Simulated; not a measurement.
**Ti3Sn: unfolded bands**

Aim: the bands of Ti3Sn unfolded onto the small cell's zone, to see what the superstructure does to them. Spin–orbit coupling is left out of the bands unless a step names it.

Program: an electronic-structure code. Level of theory: DFT, r2SCAN, plane-wave PAW, default files, scalar-relativistic, in the first sound run; inputs show where later runs differ. Results are calculated unless marked as measured.

### Step 1. The structure

Symmetry: P6_3/mmc, No. 194, hexagonal system. The conventional cell has a = 5.912 Å, b = 5.912 Å, c = 4.756 Å, α = 90.00°, β = 90.00°, γ = 120.00°. Nearest to Sn lie 12 Ti at 2.94 to 2.96 Å. Ti has 8 Ti at 2.91 to 3.00 Å and 4 Sn at 2.94 to 2.96 Å nearest. Farther neighbours are not listed.

Coordinates:

```cif
data_structure
_symmetry_space_group_name_H-M 'P 1'
_symmetry_Int_Tables_number 1
_cell_length_a 5.9122
_cell_length_b 5.9122
_cell_length_c 4.7562
_cell_angle_alpha 90.000
_cell_angle_beta 90.000
_cell_angle_gamma 120.000
_cell_volume 143.98
loop_
_atom_site_label
_atom_site_type_symbol
_atom_site_fract_x
_atom_site_fract_y
_atom_site_fract_z
_atom_site_occupancy
Sn1 Sn 0.33333 0.66667 0.25000 1
Sn2 Sn 0.66667 0.33333 0.75000 1
Ti3 Ti 0.83575 0.16425 0.25000 1
Ti4 Ti 0.32850 0.16425 0.25000 1
Ti5 Ti 0.83575 0.67150 0.25000 1
Ti6 Ti 0.16425 0.83575 0.75000 1
Ti7 Ti 0.67150 0.83575 0.75000 1
Ti8 Ti 0.16425 0.32850 0.75000 1
```

### Step 2. Unfolding onto the small cell

The supercell folds the bands of 4 small cells together. Projecting each state on the small cell's wave vectors undoes that and gives the initial-state part of what angle-resolved photoemission maps, without matrix elements.

File input.yaml:

```yaml
crystal:
  lattice:
    - [5.912182085, 0.0, 0.0]
    - [-2.9560910425, 5.1200998774, 0.0]
    - [0.0, 0.0, 4.756222]
  atoms:
    - { symbol: Sn, position: [0.3333333333, 0.6666666667, 0.25] }
    - { symbol: Sn, position: [0.6666666667, 0.3333333333, 0.75] }
    - { symbol: Ti, position: [0.835748995, 0.164251005, 0.25] }
    - { symbol: Ti, position: [0.32850201, 0.164251005, 0.25] }
    - { symbol: Ti, position: [0.835748995, 0.67149799, 0.25] }
    - { symbol: Ti, position: [0.164251005, 0.835748995, 0.75] }
    - { symbol: Ti, position: [0.67149799, 0.835748995, 0.75] }
    - { symbol: Ti, position: [0.164251005, 0.32850201, 0.75] }
kpoints:
  mp_grid: { grid: [6, 6, 8] }
  band_path:
    path:
      - [[0.0, 0.0, 0.0], [0.5, 0.0, 0.0], [0.333333, 0.333333, 0.0], [0.0, 0.0, 0.0], [0.0, 0.0, 0.5], [0.5, 0.0, 0.5], [0.333333, 0.333333, 0.5], [0.0, 0.0, 0.5]]
      - [[0.5, 0.0, 0.5], [0.5, 0.0, 0.0]]
      - [[0.333333, 0.333333, 0.5], [0.333333, 0.333333, 0.0]]
    npoints: 5
scf:
  occupations: { method: fermi_dirac, width: 0.05 }
  n_extra_bands: 11
hamiltonian:
  xc: r2scan
  pseudopotentials: { kind: paw }
output:
  forces: true
  stress: true
  dos:
    projected: true
    de: 0.05
    e_range: [-30, 12]
    nscf_kmesh: { grid: [12, 12, 10] }
  fatbands: true
  eigenstates:
    kpoints:
      - [0.0, 0.0, 0.0]
      - [0.08333333, 0.0, 0.0]
      - [0.16666667, 0.0, 0.0]
      - [0.25, 0.0, 0.0]
      - [0.33333333, 0.0, 0.0]
      - [0.41666667, 0.0, 0.0]
      # [... 46 more points ...]
      - [-0.27777833, -0.444445, 0.5]
      - [-0.333334, -0.333334, 0.5]
    e_range: [-9.0, 4.0]
    unfold: { supercell_matrix: [[2, 0, 0], [0, 2, 0], [0, 0, 1]] }
```

The run is started by

```bash
$ dft run input.yaml --threads 4 --pin off --max-ram 10240MiB --backend cpu --events-out ev --progress --plain --runs-dir out
```

Numbers of over 12 decimals in the logs are rounded to 6 here.

The log of the run:

```text
scf.n_extra_bands = 11 over 50 filled bands (N_el = 100.0): the run solves 61 bands
Engine: dft, aarch64-unknown-linux-gnu
Pseudopotentials: kind: paw
Pseudopotential: Sn, paw, valence charge 14, recommended cutoff 500 eV (meta_gga), Sn.paw
Pseudopotential: Ti, paw, valence charge 12, recommended cutoff 500 eV (meta_gga), Ti.paw
Functional definition: r2SCAN
  parameter k0 = 0.174
  parameter k1 = 0.065
  parameter a1 = 4.9479
  exchange = r2scan_x(k0 = k0, k1 = k1, a1 = a1)
  correlation = r2scan_c
Crystal: 8 atoms, lattice volume = 143.975 Å³
Basis set: ecut = 500 eV, 3665 PW (Γ), exchange–correlation on 180×180×144 points (64 copies of the dense FFT grid, shifted against one another)
Bands: 61, of which v1, the nominal top of the filled ones, is band 50 counted from 1 (49 counted from 0)
Symmetry: 24 space group operations
Space group: P63/mmc (ITA 194), of the structure as read, at distance tolerance 5.2e-5 Å
k-points: 35 of 288
Non-local potential: Sn, projectors of the file, l = 0: 2, l = 1: 2, l = 2: 2, l = 3: 2
Non-local potential: Ti, projectors of the file, l = 0: 3, l = 1: 2, l = 2: 3, l = 3: 1
PAW form: soft (Blöchl's): semilocal exchange-correlation on the pseudo side does not see the compensation charge
PAW frozen core: Sn, regenerated for the run's functional (the file was generated under x = pbe(κ = 0.804, μ = 0.219515), c = pbe(β = 0.066725))
PAW frozen core: Ti, regenerated for the run's functional (the file was generated under x = pbe(κ = 0.804, μ = 0.219515), c = pbe(β = 0.066725))
PAW one-centre angular grid: Sn, 590 points (default); XC on 249 of its mesh's 2787 points in the sphere
PAW one-centre angular grid: Ti, 590 points (default); XC on 160 Gauss nodes
Initial density: superposition of atomic densities (neutral atoms: chi_scale 0, normalization atom), corrected by the library's trained network
Initial wavefunctions: pseudopotential atomic-orbital guess
Functional: x = r2scan, c = r2scan; τ floored in thin density (d = 2e-4 eV/Å³)
SCF iter   1: F=—  HF=-27106.036305 eV  |F-HF|=—  |Δ(HF+E_count)|=         —  Δρ=1.48e-2  dr2=3.39e-1  dr2_τ=6.63e-2  ethr=1.77e-3  ⟨swp⟩=7.4  Hψ=8974  notcnv=0  defer=1
preconditioner: auto → Kerker (q_TF=auto, 2.567 Å⁻¹)  [metal: Δε(μ)=0.013 eV  Ē_g=11.459 eV  σ=0.050 eV  W_gap=0.07  n_scr=44 (ndim 8)  ℏωp=22.3 eV  f_vac=0.000  D(μ)=8.48/eV (n_scr^D=82)]
SCF iter   2: F=—  HF=-27106.161078 eV  |F-HF|=—  |Δ(HF+E_count)|=   1.25e-1  Δρ=4.89e-3  dr2=3.55e-2  dr2_τ=3.15e-3  ethr=3.39e-4  ⟨swp⟩=3.0  Hψ=4583  notcnv=0  defer=27
SCF iter   3: F=—  HF=-27106.161053 eV  |F-HF|=—  |Δ(HF+E_count)|=   2.50e-5  Δρ=2.12e-3  dr2=4.42e-3  dr2_τ=4.78e-4  ethr=3.55e-5  ⟨swp⟩=2.0  Hψ=2952  notcnv=0  defer=27
SCF iter   4: F=—  HF=-27106.163662 eV  |F-HF|=—  |Δ(HF+E_count)|=   2.61e-3  Δρ=4.10e-4  dr2=1.72e-4  dr2_τ=6.03e-6  ethr=4.42e-6  ⟨swp⟩=3.1  Hψ=3853  notcnv=0  defer=27
SCF iter   5: F=—  HF=-27106.163774 eV  |F-HF|=—  |Δ(HF+E_count)|=   1.11e-4  Δρ=6.43e-5  dr2=5.17e-6  dr2_τ=2.66e-7  ethr=1.72e-7  ⟨swp⟩=2.0  Hψ=2681  notcnv=0  defer=27
SCF iter   6: F=—  HF=-27106.163750 eV  |F-HF|=—  |Δ(HF+E_count)|=   2.38e-5  Δρ=1.50e-5  dr2=2.84e-7  dr2_τ=1.25e-8  ethr=5.17e-9  ⟨swp⟩=2.0  Hψ=2731  notcnv=0  defer=27
SCF iter   7: F=-27106.163750 eV  HF=-27106.163750 eV  |F-HF|=1.58e-8  |Δ(HF+E_count)|=   1.60e-7  Δρ=4.44e-6  dr2=3.85e-8  dr2_τ=8.30e-10  ethr=1.00e-10  ⟨swp⟩=10.2  Hψ=8310  notcnv=0
SCF 1 converged in 7 iterations: F = -27106.163750 eV  dr2 = 3.85e-8
  greatest PAW one-centre occupation: 1.001 electrons in one spin orbital (limit 2), on the Ti atom at site 5 (counted from 0), in its partial waves of l = 1
NSCF: frozen V_eff on 48 k-points
NSCF: frozen V_eff on 114 k-points
[...]
SCF converged after 7 iterations
Free energy (F): -27106.163750 eV
Harris-Foulkes:  -27106.163750 eV  (|F-HF|=1.58e-8)
Internal energy: -27106.094462 eV  (E = F + TS)
E sigma→0 (E₀):  -27106.129106 eV
Entropy (-TS):   -0.069288 eV (-8.661 meV/atom)
Fermi energy:    14.090889 eV
--- Per-component energies (eV) ---
  E_band       = -1066.217447
  E_kinetic    = 2014.787227
  E_local      = -6069.797122  (includes V_loc(G=0)·N_el)
  E_nonlocal   = -16.201821
  E_hartree    = 2883.887226
  E_xc         = -1307.644132
  E_vxc        = -1008.165494  (∫ρ·V_xc dr)
  E_paw        = -14668.089698  (= ΣΔE_a)
  E_vpaw       = -1822.960124  (= ΣTr[D̂ρ^β])
  E_aug_tail   = 0.000533  (compensation charges beyond the density's cutoff)
  E_vtau       = 68.354890  (kinetic-family band-sum trace: ∫τ·v_τ [+ j·A + Jᵃ·Aᵃ] dr)
  E_ewald      = -9942.986573
  E_core_change = -0.050103  (= ΣΔE_core)
  E_smearing   = -0.069288  (= −TS)
  E_closure    = 0.000000  (closes the sum)
  Σ components = -27106.163750   (vs F -27106.163750, Δ=0.00e0)
--- Forces (eV/Å), atoms counted from 1 ---
  atom   1  Sn     0.00000000     0.00000000     0.00000000
  atom   2  Sn     0.00000000    -0.00000000     0.00000000
  atom   3  Ti    -0.02650090     0.01530030     0.00000000
  atom   4  Ti     0.02650090     0.01530030     0.00000000
  atom   5  Ti    -0.00000000    -0.03060060     0.00000000
  atom   6  Ti     0.02650090    -0.01530030     0.00000000
  atom   7  Ti    -0.02650090    -0.01530030     0.00000000
  atom   8  Ti     0.00000000     0.03060060     0.00000000
  max |Σ_I F_I| component: 1.85e-17 eV/Å
--- Stress (GPa, compression-positive) ---
       -1.205283      -0.000000       0.000000
        0.000000      -1.205283       0.000000
        0.000000       0.000000      -0.938109
  P = ⅓ Tr σ = -1.1162 GPa (-11.162 kbar)
--- Band table (eV; the first three rows and the last of 35) ---
  k-point 0: bands = [... 46 lower, 12.9355, 13.0776, 13.0776, 13.4280, 14.5460, 14.5460, 14.5585, 14.6127, ... 7 higher]
  k-point 1: bands = [... 46 lower, 12.9232, 13.0868, 13.1172, 13.4391, 14.4820, 14.4820, 14.5887, 14.5887, ... 7 higher]
  k-point 2: bands = [... 46 lower, 12.8745, 13.3654, 13.3913, 13.5250, 14.3229, 14.3229, 14.4174, 14.4174, ... 7 higher]
  k-point 34: bands = [... 46 lower, 13.4540, 13.4540, 13.7258, 13.7258, 14.4169, 14.4169, 14.6523, 14.6523, ... 7 higher]
```

Elapsed: 39 s, on 4 threads of Arm Neoverse V2, shared host; peak memory 1.2 GiB; 2.5 min of CPU time.

The column dr2 measures how far the density is from self-consistency, as an energy; F and HF (Harris–Foulkes) agree once it is small.

This step gave:

```yaml
free_energy: -27106.1638 eV
energy_at_zero_smearing: -27106.1291 eV
smearing_term_ts: 0.06929 eV
fermi_energy: 14.09 eV
symmetry_operations: 24
pressure: -1.116 GPa
zero_of_energy: Fermi level
share_of_occupied_states_in_no_projected_shell: 0.0148 of the occupied states in the window
dos_at_the_fermi_level: 8.489 states/eV/cell
```

A(k,E), total over k along the path and E. Zero: Fermi level.

Ten even steps from '0' (0.02 eV⁻¹) to '9' (2.22 eV⁻¹), each cell a mean:
```
344542122333233443698778765556
124432224445555311111122211123
345667777767775443311133211124
123343222223454211354665455552
222333222223553222368888755544
545654554445545445533334574467
455346654432224554322101148632
331124234443211232110111232479
211122234335421122110011125467
112322454333343211100112344631
222222433331111222200000111120
000002321320011000221000001011
000012012021000000023200132100
001120000002000000000122420000
000100000001100000000014200000
000000000000110000000000000000
000000000000000000000000000000
000000000000000000000000000000
000000000000000000000000000000
000000000000000000000000000000
000011000000000000110122000000
000100000000120000014642110100
```
Columns: k along the path (Å⁻¹) from 0 to 5.95 (not evenly spaced); rows upwards: E (eV) from -8.70 to 1.65.

Electronic bands along the path, in eV, zero at the Fermi level; # counts the bands kept:

```
          point    #13    #14    #15    #16    #17    #18    #19    #20
              Γ  -1.15  -1.01  -1.01  -0.66   0.46   0.46   0.47   0.52
0.60 of the way  -1.02  -0.89  -0.71   0.01   0.41   0.42   0.45   0.62
              M  -0.79  -0.65  -0.64   0.37   0.39   0.39   0.40   0.68
0.40 of the way  -0.80  -0.55  -0.55   0.32   0.36   0.39   0.45   0.68
              K  -0.77  -0.27  -0.27   0.02   0.39   0.39   0.60   0.60
0.40 of the way  -0.86  -0.85  -0.73   0.14   0.39   0.41   0.48   0.63
              Γ  -1.15  -1.01  -1.01  -0.66   0.46   0.46   0.47   0.52
0.60 of the way  -1.16  -0.71  -0.65  -0.49   0.15   0.15   0.19   0.19
              A  -1.21  -1.21  -0.46  -0.46  -0.16  -0.16  -0.16  -0.16
0.40 of the way  -0.85  -0.85  -0.42  -0.42  -0.14  -0.14   0.03   0.03
              L  -0.57  -0.57  -0.32  -0.32  -0.01  -0.01   0.36   0.36
0.60 of the way  -0.63  -0.63  -0.37  -0.37   0.29   0.29   0.34   0.34
              H  -0.64  -0.64  -0.36  -0.36   0.33   0.33   0.56   0.56
0.40 of the way  -0.64  -0.64  -0.43  -0.43   0.06   0.06   0.24   0.24
              A  -1.21  -1.21  -0.46  -0.46  -0.16  -0.16  -0.16  -0.16
      jump to L  -0.57  -0.57  -0.32  -0.32  -0.01  -0.01   0.36   0.36
0.60 of the way  -0.78  -0.58  -0.49   0.03   0.32   0.36   0.66   0.75
              M  -0.79  -0.65  -0.64   0.37   0.39   0.39   0.40   0.68
      jump to H  -0.64  -0.64  -0.36  -0.36   0.33   0.33   0.56   0.56
0.40 of the way  -0.46  -0.46  -0.29  -0.02  -0.02   0.18   0.66   0.69
              K  -0.77  -0.27  -0.27   0.02   0.39   0.39   0.60   0.60
```

Of the projections kept (Sn s, Sn p, Ti s, Ti d, not projected), the largest for each band there; the rest of the weight can lie on other orbitals:

```csv
point,#13,#14,#15,#16,#17,#18,#19,#20
Γ,Ti d 0.51,Ti d 0.95,Ti d 0.95,Ti d 0.64,Ti d 0.84,Ti d 0.84,Ti d 1.00,Ti d 0.95
M,Ti d 0.91,Ti d 0.90,Ti d 0.87,Ti d 0.96,Ti d 0.92,Ti d 0.98,Ti d 0.86,Ti d 0.94
K,Ti d 0.93,Ti d 0.89,Ti d 0.89,Ti d 0.91,Ti d 0.97,Ti d 0.97,Ti d 0.93,Ti d 0.93
Γ,Ti d 0.51,Ti d 0.95,Ti d 0.95,Ti d 0.64,Ti d 0.84,Ti d 0.84,Ti d 1.00,Ti d 0.95
A,Ti d 0.46,Ti d 0.46,Ti d 0.91,Ti d 0.91,Ti d 0.89,Ti d 0.89,Ti d 0.89,Ti d 0.89
L,Ti d 0.91,Ti d 0.91,Ti d 0.93,Ti d 0.93,Ti d 0.91,Ti d 0.91,Ti d 0.95,Ti d 0.95
```

Peaks of A(k,E) at the labelled points: for each region the eleven nearest the zero at most, each over 6 % of that point's highest, and the highest may be left out; weight and spread sum the levels within three half widths or 0.3 eV, so near peaks share levels. Peaks of the spectral function:

```csv
point,weight on,E (eV),A (1/eV),weight near the peak,rms spread of levels (eV)
Γ,total,-7.74,0.407,0.251,0
Γ,total,-3.26,0.757,0.542,0.158
Γ,total,-2.08,1.134,0.712,0.194
Γ,total,-1.12,1.615,1.472,0.236
Γ,total,0.46,1.102,0.618,0.01
M,total,-7.74,0.406,0.25,0
M,total,-3.44,1.397,1.486,0.249
M,total,-2.94,1.424,1.785,0.314
M,total,-2.08,0.517,0.429,0.254
M,total,-1.32,1.794,1.604,0.169
M,total,0.48,2.348,1.461,0.031
K,total,-5.66,0.201,0.108,0
K,total,-3.54,1.737,1.043,0
K,total,-2.7,0.864,0.414,0.023
K,total,-1.98,1.366,1.194,0.256
K,total,-1.46,1.087,1.588,0.429
K,total,-0.88,1.186,1.17,0.3
K,total,-0.28,0.577,0.523,0.308
K,total,0.6,2.052,1.625,0.24
A,total,-4.16,0.963,0.591,0
A,total,-2.54,0.309,0.15,0
A,total,-1.36,0.842,0.459,0.056
A,total,-0.44,2.313,1.962,0.15
A,total,1.64,3.357,2.086,0
L,total,-4.16,0.801,0.47,0
L,total,-2.54,2.153,1.283,0
L,total,-1.34,2.704,1.847,0.08
L,total,-0.18,1.956,1.346,0.124
H,total,-8.2,0.359,0.221,0
H,total,-3.94,0.498,0.275,0
H,total,-2.04,3.908,2.409,0.004
H,total,-0.78,2.329,1.475,0.11
H,total,0.6,1.409,0.95,0.117
H,total,1.62,2.184,1.328,0.012
```

The DOS has structure finer than the step of the table below, so its rows give means over 1 eV, whole bins alone (the curve runs from -23.2 to 1.38 eV). Peaks (eV: height): total -21.7: 200; Ti 3d -2.0: 10.1, -0.7: 16.4, 0.4: 16.7, 1.1: 7.60; Sn 5p -4.3: 2.22, -3.0: 3.36, -2.3: 3.12, -2.0: 2.63; Ti 4s -5.0: 1.68, -4.3: 1.24, -3.0: 1.17, -2.0: 2.73; Sn 5s -8.2: 4.12.

* holds the states left over by the projection beside any projected weight of its own. DOS against E, zero at the Fermi level; means over each step; values in states/eV/cell:

| E (eV) | total | Ti 3d | Sn 5p | Ti 4s | Sn 5s | Ti 4p* | Sn 4d |
| --- | --- | --- | --- | --- | --- | --- | --- |
| -22 | 20.0 | 0.0329 | 0.00111 | 0.0202 | 1.1e-4 | 0.00501 | 19.9 |
| -21 | 0 | 0 | 0 | 0 | 0 | 0 | 0 |
| -20 | 0 | 0 | 0 | 0 | 0 | 0 | 0 |
| -19 | 0 | 0 | 0 | 0 | 0 | 0 | 0 |
| -18 | 0 | 0 | 0 | 0 | 0 | 0 | 0 |
| -17 | 0 | 0 | 0 | 0 | 0 | 0 | 0 |
| -16 | 0 | 0 | 0 | 0 | 0 | 0 | 0 |
| -15 | 0 | 0 | 0 | 0 | 0 | 0 | 0 |
| -14 | 0 | 0 | 0 | 0 | 0 | 0 | 0 |
| -13 | 0 | 0 | 0 | 0 | 0 | 0 | 0 |
| -12 | 0 | 0 | 0 | 0 | 0 | 0 | 0 |
| -11 | 0 | 0 | 0 | 0 | 0 | 0 | 0 |
| -10 | 0.319 | 0.00713 | 0.00404 | 0.173 | 0.133 | 0.00255 | 0 |
| -9 | 1.52 | 0.0884 | 0.0402 | 0.564 | 0.801 | 0.0240 | 3.7e-4 |
| -8 | 2.16 | 0.337 | 0.0533 | 0.274 | 1.46 | 0.0375 | 5.3e-4 |
| -7 | 0 | 0 | 0 | 0 | 0 | 0 | 0 |
| -6 | 0.0276 | 0.00205 | 0.00950 | 0.0153 | 3.0e-4 | 4.6e-4 | 0 |
| -5 | 2.07 | 0.297 | 0.848 | 0.798 | 0.0795 | 0.0419 | 0.00114 |
| -4 | 2.96 | 0.741 | 1.34 | 0.692 | 0.117 | 0.0650 | 0.00221 |
| -3 | 4.15 | 1.62 | 1.81 | 0.549 | 0.0650 | 0.104 | 0.00425 |
| -2 | 6.70 | 4.09 | 1.63 | 0.741 | 0.0168 | 0.221 | 0.00645 |
| -1 | 8.88 | 7.67 | 0.370 | 0.378 | 0.0313 | 0.419 | 0.0124 |
| 0 | 9.47 | 8.61 | 0.400 | 0.125 | 0.0188 | 0.314 | 0.00536 |

Simulated valence spectra by photon energy, shown to 13 eV, since a deeper line would dwarf them at some energies; the 100 % can be that line's tail at the edge; this run's widths, added to any smearing of the DOS itself: Gaussian 0.35 eV, Lorentzian 0.05 eV. Intensity against binding energy, zero at the Fermi level; values in % of the maximum within 13 eV:

```
binding energy (eV)  21.2 eV  40.8 eV  1486.7 eV  5950 eV  8047.8 eV
               -1.0    0.348    0.335      0.329    0.111     0.0921
               -0.5    0.959    0.939      0.705    0.209      0.172
                0.0     22.3     22.0       13.1     3.16       2.54
                0.5     75.4     75.3       43.8     10.4       8.55
                1.0     62.3     61.9       40.2     10.6       8.74
                1.5     23.1     22.1       19.9     7.23       5.99
                2.0     50.7     44.0       65.5     31.5       26.4
                2.5     38.9     28.6       65.5     34.9       28.9
                3.0     25.7     16.1       60.1     35.3       29.8
                3.5     13.0     7.70       35.3     21.9       18.9
                4.0     13.3     7.33       41.6     26.4       22.9
                4.5     12.1     6.12       43.8     28.3       24.6
                5.0     9.57     4.34       41.6     27.1       23.6
                5.5     1.23    0.566       6.01     3.86       3.35
                6.0    0.171    0.112      0.744    0.464      0.415
                6.5    0.109   0.0814      0.585    0.392      0.364
                7.0   0.0950   0.0801      0.746    0.577      0.556
                7.5    0.260    0.269       3.09     2.95       2.94
                8.0     3.99     4.38       65.3     65.5       65.6
                8.5     2.95     3.18       65.4     64.5       64.3
                9.0     1.39     1.41       40.5     38.4       37.9
                9.5    0.670    0.668       22.0     20.3       19.9
               10.0    0.189    0.195       6.38     5.69       5.55
               10.5   0.0332   0.0343      0.625    0.414      0.393
               11.0   0.0243   0.0262      0.435    0.223      0.204
               11.5        -   0.0228      0.389    0.162      0.143
               12.0        -   0.0208      0.380    0.133      0.112
               12.5        -   0.0196      0.388    0.118     0.0952
```

Maxima picked by a test of local sharpness, so broad peaks and shoulders can be missing; peaks within 0.45 eV of a curve's cut are left out. Valence peaks, by row:

```csv
photon energy (eV),binding energy (eV),height (% of the maximum within 13 eV),main shell,its share (%)
21.2,8.2,5.166,Ti 3d,84.36
21.2,4.85,10.67,Sn 5p,59.06
21.2,4.25,15.93,Sn 5p,52.1
21.2,2.95,26.08,Ti 3d,56.03
21.2,2.1,52.85,Ti 3d,79.31
21.2,0.7,100,Ti 3d,96.88
40.8,21.75,171.3,Sn 4d,99.61
40.8,8.2,5.704,Ti 3d,78.41
40.8,4.25,8.484,Ti 3d,84.57
40.8,2.05,45.23,Ti 3d,96.74
40.8,0.7,100,Ti 3d,99.42
1487,21.75,7729,Sn 4d,99.99
1487,8.25,100,Sn 5s,89.15
1487,4.9,45.28,Sn 5p,53.37
1487,4.25,52.56,Sn 5p,60.39
1487,3,61.03,Sn 5p,69.71
1487,2.3,73.85,Sn 5p,67
1487,0.75,59.94,Ti 3d,61.78
5950,21.75,1267,Sn 4d,99.96
5950,8.25,100,Sn 5s,94.21
5950,4.9,29.47,Sn 5p,51.49
5950,4.25,33.62,Sn 5p,59.28
5950,3,35.85,Sn 5p,74.53
5950,2.35,38.22,Sn 5p,82.61
5950,0.75,14.74,Sn 5p,42.68
8048,21.75,757.5,Sn 4d,99.95
8048,8.25,100,Sn 5s,95
8048,4.9,25.61,Sn 5p,48.77
8048,4.25,29.12,Sn 5p,56.34
8048,3,30.27,Sn 5p,72.64
8048,2.35,31.69,Sn 5p,82.02
8048,0.75,12.18,Sn 5p,42.49
```

(Part 1 of 3 ends here.)

[Logs are printed without paths, hosts, clocks, repeated set-up lines and the standing remarks that a program may print on its own settings, such as how far it seeks lower states.]

[Hosts, paths, dates, database ids (printed as entryN), source tags and the programs' standing remarks are cut or masked in the printed files.]

[Maps of the electrostatic potential energy from the program leave out the sawtooth potential of an applied field or a dipole correction, so their vacuum need not be flat; work functions include it.]
